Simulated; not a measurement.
# MgBr2 (model structure): accuracy against cost in an optics calculation

Aim: the cheapest settings that give the static response of MgBr2 (model structure) within 1 % of the best run.

Main program and level: unnamed code; DFT, PBE, plane-wave PAW, default files, scalar-relativistic, independent-particle optical response without local fields.

**1. The structure**

The cell holds 3 atoms: 2 Br and 1 Mg. Cell: a = 3.893 Å, b = 3.893 Å, c = 29.846 Å, α = 90.0°, β = 90.0°, γ = 60.0°. All Mn replaced by Mg in a single layer of MnBr2. Vacuum lies along c. The height across the vacuum is the one that the program set for its solve, not the one typed.

**2. Relaxation**

The structure was built or cut out here, so it is relaxed before any spectrum is computed.

The input, input.yaml:

```yaml
crystal:
  lattice:
    - [3.89290179, 0.0, 0.0]
    - [1.94645089, 3.37135184, 0.0]
    - [0.0, 0.0, 19.00877751]
  atoms:
    - { symbol: Br, position: [0.66666667, 0.66666667, 0.42048234] }
    - { symbol: Br, position: [0.33333333, 0.33333333, 0.57951766] }
    - { symbol: Mg, position: [0.0, 0.0, 0.5] }
  periodic: [true, true, false]
kpoints:
  mp_grid: { grid: [7, 7, 1] }
scf:
  occupations: { method: fermi_dirac, width: 0.05 }
hamiltonian:
  xc: pbe
  pseudopotentials: { kind: paw }
output:
  forces: true
  stress: true
relax:
  f_tol: 0.02
  max_steps: 50
  cell: {}
```

On the command line:

```
$ dft run input.yaml --threads 4 --pin off --max-ram 8192MiB --backend cpu --events-out ev --progress --plain --runs-dir out
```

Numbers of over 12 decimals in the logs are rounded to 6 here.

Output:

```text
[...]
F+E_penalty+E_count = -7494.68645096 eV   max|allowed force component| = 2.016e-3 eV/Å   (the final SCF, on the basis selected at the relaxed cell)
  cell:  # Å, volume = 389.9590 Å³
    - [3.884187, 2.8802887718385887e-9, 0]
    - [1.942093, 3.363804, 0]
    - [0, 0, 29.846134]
  atoms:
    - { symbol: Br, position: [0.666667, 0.666667, 0.267956] }
    - { symbol: Br, position: [0.333333, 0.333333, 0.368936] }
    - { symbol: Mg, position: [0, 0, 0.318446] }
[key lines of the parts left out:]
SCF converged after 6 iterations
Free energy (F): -7494.686451 eV
Fermi energy:    -5.002847 eV
P = ½ c Tr σ = -0.0255 N/m
```

It took 3.3 s on 4 threads of Arm Neoverse V2, shared host; peak memory 0.54 GiB; 11 s of CPU time.

The relaxation ends with a largest force component of 0.0020 eV/Å.

**3. Ground state and bands**

First the ground state: is it a metal or has it a gap?

The input, input.yaml:

```yaml
crystal:
  lattice:
    - [3.8841867098, 2.9e-09, 0.0]
    - [1.9420933524, 3.3638043652, 0.0]
    - [0.0, 0.0, 18.01]
  atoms:
    - { symbol: Br, position: [0.6666666667, 0.6666666667, 0.4163276475] }
    - { symbol: Br, position: [0.3333333333, 0.3333333333, 0.5836723525] }
    - { symbol: Mg, position: [0.0, 0.0, 0.5] }
kpoints:
  mp_grid: { grid: [7, 7, 1] }
  band_path:
    path:
      - [0.0, 0.0, 0.0]
      - [0.0, -0.5, 0.0]
      - [0.33333333, -0.33333333, 0.0]
      - [0.0, 0.0, 0.0]
    npoints: 16
scf:
  occupations: { method: fermi_dirac, width: 0.05 }
  n_extra_bands: 7
hamiltonian:
  xc: pbe
  pseudopotentials: { kind: paw }
output:
  forces: true
  stress: true
  populations: true
  write_bands: true
```

Output:

```text
[...]
Crystal: 3 atoms, lattice volume = 235.312 Å³
Basis set: ecut = 420 eV, 4693 PW (Γ), exchange–correlation on 54×54×250 points (8 copies of the dense FFT grid, shifted against one another)
Bands: 19, of which v1, the nominal top of the filled ones, is band 12 counted from 1 (11 counted from 0)
[...]
k-points: 8 of 49
[...]
SCF 1 converged in 7 iterations: F = -7494.686451 eV  dr2 = 2.40e-10
[...]
SCF converged after 7 iterations
[...]
Free energy (F): -7494.686451 eV
[...]
Fermi energy:    -1.635241 eV
[...]
```

Elapsed: 1.5 s, on 4 threads; peak memory 0.45 GiB; 5.5 s of CPU time.

There is a gap, 4.76 eV on the path, so no carriers' term is needed.

**4. Spectrum**

The spectrum is a sum over vertical transitions between filled and empty bands at the fixed density, so many empty bands are needed.

input.yaml, the sections that differ from step 3:

```yaml
kpoints:
  mp_grid: { grid: [7, 7, 1] }
scf:
  occupations: { method: fixed }
output:
  optics:
    e_range: [0, 15]
    de: 0.05
    sigma: 0.15
    nscf_kmesh: { grid: [18, 18, 1] }
    bands: { spectra_wanted_up_to: 15 }
# crystal, hamiltonian: as in step 3
```

Output:

```text
[...]
Crystal: 3 atoms, lattice volume = 235.312 Å³
Basis set: ecut = 420 eV, 4693 PW (Γ)
Bands: 16, of which v1, the nominal top of the filled ones, is band 12 counted from 1 (11 counted from 0)
[...]
k-points: 8 of 49
[...]
SCF 1 converged in 8 iterations: F = -7494.686489 eV  dr2 = 7.08e-13
[...]
SCF converged after 8 iterations
Free energy (F): -7494.686489 eV
[...]
Fermi energy:    -4.053385 eV
[...]
(head of the table of spectra)
# eps_inf(xx yy zz) = 1.990681 1.990681 1.896858
# eps_inf_bands = all
# eps_inf_summed_bands(xx yy zz) = 1.978726 1.978726 1.884706
# eps_inf_completed(xx yy zz) = 1.990681 1.990681 1.896858
# k_sum = mesh_cells
# eps2_relative_error = 0.0091
# eps_inf_relative_error = 0.0041
# f_sum_n_eff(xx yy zz) = 15.263539 15.263539 15.238341 of n_electrons = 24.000000
# f_sum_n_eff_momentum_only(xx yy zz) = 14.967831 14.967831 14.982744
# n_bands = 54
# n_bands_set_by = photon_energy
# valid_up_to_ev = 20.980194
# evaluated_top_ev = 98.000000
# all_electron_strengths = true
# band_completion = completed
# lanczos_steps = 7
# wanted_up_to_ev = 15.000000
# change_inside_cells = 0.0003 (estimated)
```

It took 16 s on 4 threads; peak memory 1.1 GiB; 62 s of CPU time.

Table of absorbance of the free sheet, E ∥ x or y by photon energy; read off at these points:

```
photon energy (eV)  absorbance of the free sheet, E ∥ x or y (%)
              4.00                                             0
              4.50                                        0.0187
              5.00                                          2.38
              5.50                                          2.35
              6.00                                          2.90
              6.50                                          9.59
              7.00                                          15.4
              7.20                                          17.6
              7.50                                          13.4
              8.00                                          12.6
              8.10                                          13.2
              8.50                                          14.4
              8.60                                          15.8
              9.00                                          15.0
              9.15                                          16.4
              9.50                                          14.0
              9.90                                          18.7
             10.00                                          18.1
             10.50                                          9.83
             11.00                                          6.69
             11.50                                          6.94
             12.00                                          6.87
             12.50                                          6.35
             13.00                                          5.77
             13.50                                          4.46
             14.00                                          3.16
             14.50                                          2.70
             15.00                                          3.62
```

**5. K-mesh of the sum at mesh points**

A plain sum over mesh points converges slowly, because sharp features of the joint density of states are sampled at few places.

input.yaml, as its differences from that of step 4:

```diff
@@ -21,3 +21,4 @@
     sigma: 0.15
-    nscf_kmesh: { grid: [18, 18, 1] }
+    nscf_kmesh: { grid: [7, 7, 1] }
+    kdotp_interpolation: "off"
     bands: { spectra_wanted_up_to: 15 }
```

The other runs of the series differ from it in this setting alone.

```
k-mesh of the sum at mesh points  static polarisability along x (Å)  against the last (%)  curve against the last (%)   time  memory (GiB)
                           7×7×1                              1.422                 +0.17                        22.8  2.9 s          0.43
                           9×9×1                               1.42                 +0.02                        13.1  3.5 s          0.45
                         12×12×1                               1.42                 +0.00                        10.2  4.9 s           0.5
                         16×16×1                               1.42                 -0.00                         6.2    7 s           0.6
                         21×21×1                               1.42                 +0.00                         3.0   11 s          0.77
                         29×29×1                               1.42                 +0.00                         0.0   17 s           1.1
```

The curve's departure is the area between Im ε of a run and of the last, over the area under the last, as far as both reach. Times are for 4 threads of Arm Neoverse V2, shared host.

The absorbance of the free sheet has structure finer than the step of the table below, so its rows give means over 0.5 eV, whole bins alone (the curve runs from 0 to 15 eV). Peaks (eV: height): 7×7×1 7.15: 19.8, 7.95: 17.5, 8.50: 19.1, 9.35: 19.6, 9.90: 19.9, 12.10: 9.38, 13.10: 7.08; 16×16×1 7.25: 18.4, 9.25: 16.1, 9.90: 19.4, 11.65: 8.00; 29×29×1 7.15: 17.4, 8.60: 15.7, 9.15: 16.3, 9.90: 18.7.

The runs together. Absorbance of the free sheet against photon energy; means over each step:

```
photon energy (eV)  7×7×1 (%)  16×16×1 (%)  29×29×1 (%)
               4.0          0            0            0
               4.5      0.724        0.184        0.186
               5.0      0.971         2.20         2.18
               5.5       3.09         2.38         2.36
               6.0       2.79         2.87         3.03
               6.5       10.7         9.62         9.46
               7.0       15.6         15.8         15.9
               7.5       11.3         13.3         13.6
               8.0       12.7         12.1         12.0
               8.5       15.6         13.8         13.7
               9.0       12.6         14.9         14.9
               9.5       16.5         15.0         15.0
              10.0       16.5         17.4         17.2
              10.5       10.1         10.0         10.1
              11.0       7.08         6.89         6.77
              11.5       5.68         6.87         6.78
              12.0       8.53         6.57         6.81
              12.5       5.65         6.59         6.45
              13.0       5.89         5.72         5.81
              13.5       3.96         4.43         4.35
              14.0       3.70         3.18         3.22
              14.5       2.86         2.80         2.78
```

Even the cheapest run, 7×7×1, lies within 1 % of the last. The whole curve is within 5 % from 21×21×1 on.

**6. K-mesh with k·p interpolation**

Interpolation inside the mesh's cells should converge on much coarser meshes.

input.yaml, as its differences from that of step 5:

```diff
@@ -21,4 +21,3 @@
     sigma: 0.15
-    nscf_kmesh: { grid: [7, 7, 1] }
-    kdotp_interpolation: "off"
+    nscf_kmesh: { grid: [6, 6, 1] }
     bands: { spectra_wanted_up_to: 15 }
```

The other runs of the series differ from it in this setting alone.

```
k-mesh with k·p interpolation  static polarisability along x (Å)  against the last (%)  main peak (eV)  curve against the last (%)   time  memory (GiB)
                        6×6×1                               1.42                 +0.00            9.90                         0.0  5.2 s          0.84
                        9×9×1                               1.42                 +0.02            9.90                         0.0    8 s          0.93
                      12×12×1                               1.42                 +0.00            9.90                         0.0  9.9 s             1
                      18×18×1                               1.42                 +0.00            9.90                         0.3   16 s           1.1
                      24×24×1                               1.42                 +0.00            9.90                         0.0   25 s           1.4
```

Times are for 4 threads of Arm Neoverse V2, shared host.

The runs together. The absorbance of the free sheet by photon energy; read off at these points:

```
photon energy (eV)  6×6×1 = 12×12×1 (%)  24×24×1 (%)
              4.00                    0            0
              4.50               0.0157       0.0157
              5.00                 2.40         2.40
              5.50                 2.36         2.36
              6.00                 2.91         2.91
              6.50                 9.50         9.50
              7.00                 15.4         15.3
              7.20                 17.6         17.6
              7.50                 13.5         13.4
              8.00                 12.6         12.6
              8.10                 13.2         13.2
              8.50                 14.3         14.3
              8.60                 15.8         15.8
              9.00                 15.0         15.0
              9.15                 16.4         16.4
              9.50                 14.0         14.0
              9.90                 18.7         18.7
             10.00                 18.1         18.1
             10.50                 9.84         9.84
             11.00                 6.71         6.70
             11.50                 6.90         6.90
             12.00                 6.90         6.90
             12.50                 6.34         6.34
             13.00                 5.72         5.72
             13.50                 4.49         4.49
             14.00                 3.17         3.17
             14.50                 2.68         2.69
             15.00                 3.60         3.61
```

Even the cheapest run, 6×6×1, lies within 1 % of the last. The whole curve is within 5 % from 6×6×1 on.

**7. Number of bands**

Each empty band adds transitions at higher energy and a little to the static response.

input.yaml, as its differences from that of step 6:

```diff
@@ -21,3 +21,3 @@
     sigma: 0.15
-    nscf_kmesh: { grid: [6, 6, 1] }
-    bands: { spectra_wanted_up_to: 15 }
+    nscf_kmesh: { grid: [18, 18, 1] }
+    bands: { spectra_wanted_up_to: 6 }
```

The other runs of the series differ from it in this setting alone.

```
number of bands  polarisability from the summed bands alone (angstrom)  against the last (%)  time  memory (GiB)
       22 bands                                                   1.24                -12.52  10 s          0.78
       33 bands                                                  1.361                 -3.94  11 s          0.92
       54 bands                                                  1.403                 -1.02  16 s           1.1
      109 bands                                                  1.415                 -0.17  23 s           1.4
      201 bands                                                  1.417                 +0.00  44 s           1.8
```

Times are for 4 threads of Arm Neoverse V2, shared host.

The runs together. Absorbance of the free sheet, 22 bands = 54 bands = 201 bands against photon energy; read off at these points:

photon energy (eV), absorbance of the free sheet, 22 bands = 54 bands = 201 bands (%) and a bar:
```
      4.2       0.00 
      4.4       0.00 
      4.6       0.17 #
      4.8       1.65 #############
      5.0       2.38 ###################
      5.2       2.33 ###################
      5.4       2.35 ###################
      5.6       2.36 ###################
      5.8       2.46 ####################
      6.0       2.90 #######################
      6.2       3.71 ##############################
```

From 109 bands on, the result stays within 1 % of the last run, at 53 % of its time. With the program's estimate for the higher bands added, the runs give 1.420 to 1.420, so the estimate removes most of this error.

**8. Basis size**

The basis has to describe filled and empty states alike.

input.yaml, as its differences from that of step 7:

```diff
@@ -16,2 +16,4 @@
   pseudopotentials: { kind: paw }
+basis:
+  ecutwfc: 230.0
 output:
@@ -22,2 +24,2 @@
     nscf_kmesh: { grid: [18, 18, 1] }
-    bands: { spectra_wanted_up_to: 6 }
+    bands: { spectra_wanted_up_to: 15 }
```

The other runs of the series differ from it in this setting alone.

```
basis size  static polarisability along x (Å)  against the last (%)  main peak (eV)  curve against the last (%)   time  memory (GiB)
    230 eV                              1.407                 -0.90            9.89                         3.3  7.7 s          0.78
    290 eV                              1.418                 -0.16            9.89                         0.7   10 s          0.89
    360 eV                               1.42                 -0.02            9.90                         0.1   13 s             1
    420 eV                               1.42                 -0.00            9.90                         0.1   16 s           1.1
    520 eV                               1.42                 -0.00            9.90                         0.1   23 s           1.3
    670 eV                               1.42                 +0.00            9.90                         0.0   33 s           1.6
```

Times are for 4 threads of Arm Neoverse V2, shared host.

Even the cheapest run, 230 eV, lies within 1 % of the last. The whole curve is within 5 % from 230 eV on.

**9. K-mesh of the static perturbation run**

This series holds local fields and the functional's kernel, unlike the sums above. Perturbation theory needs no empty bands, but the field response converges with the mesh more slowly than the energy.

The input, input.yaml:

```yaml
crystal:
  lattice:
    - [3.8841867098, 2.9e-09, 0.0]
    - [1.9420933524, 3.3638043652, 0.0]
    - [0.0, 0.0, 18.01]
  atoms:
    - { symbol: Br, position: [0.6666666667, 0.6666666667, 0.4163276475] }
    - { symbol: Br, position: [0.3333333333, 0.3333333333, 0.5836723525] }
    - { symbol: Mg, position: [0.0, 0.0, 0.5] }
  periodic: [true, true, false]
kpoints:
  mp_grid: { grid: [5, 5, 1] }
scf:
  occupations: { method: fixed }
hamiltonian:
  xc: pbe
  pseudopotentials: { kind: paw }
dielectric:
  field_mesh: kpoints
```

The other runs of the series differ from it in this setting alone.

```
k-mesh of the static perturbation run  static polarisability along x (Å)  against the last (%)   time  memory (GiB)
                                5×5×1                              1.237                 -0.96    6 s          0.68
                                6×6×1                              1.244                 -0.34  7.8 s          0.75
                                8×8×1                              1.248                 -0.04   12 s          0.89
                              11×11×1                              1.249                 +0.00   20 s           1.1
```

Times are for 4 threads of Arm Neoverse V2, shared host.

Even the cheapest run, 5×5×1, lies within 1 % of the last.

**10. What came out**

```json
{
  "k-mesh of the sum at mesh points": "7×7×1 (1.422 Å, 2.9 s)",
  "k-mesh with k·p interpolation": "6×6×1 (1.420 Å, 5.2 s)",
  "number of bands": "109 bands (1.415 angstrom, 23 s)",
  "basis size": "230 eV (1.407 Å, 7.7 s)",
  "k-mesh of the static perturbation run": "5×5×1 (1.237 Å, 6 s)"
}
```

Settings that hold the static response within 1 %: number of bands (summed bands alone): 109 bands; k-mesh of the static perturbation run: 5×5×1; basis size: 230 eV; k-mesh of the sum at mesh points: 7×7×1; k-mesh with k·p interpolation: 6×6×1. The static response is most sensitive to the number of bands (summed bands alone), where the cheapest run is off by 12.5 %. For the whole curve within 5 %: k-mesh of the sum at mesh points: 21×21×1; k-mesh with k·p interpolation: 6×6×1; basis size: 230 eV. Converging each setting alone doesn't prove that they hold together. Convergence concerns the numerics only. In the base spectrum excitons and phonon-assisted transitions are missing, and so are local fields; PBE gaps are as a rule too small, which pulls the onset down and the polarisability up. In the base run ε includes the program's bounded estimate of what the bands above those summed add. In the base run the cell is 18.0 Å high, and the in-plane polarisability is (ε − 1) times that height over 4π; a run in another cell uses its own height.

[Logs are printed without paths, hosts, clocks, repeated set-up lines and the standing remarks that a program may print on its own settings, such as how far it seeks lower states.]

[Hosts, paths, dates, database ids (printed as entryN), source tags and the programs' standing remarks are cut or masked in the printed files.]
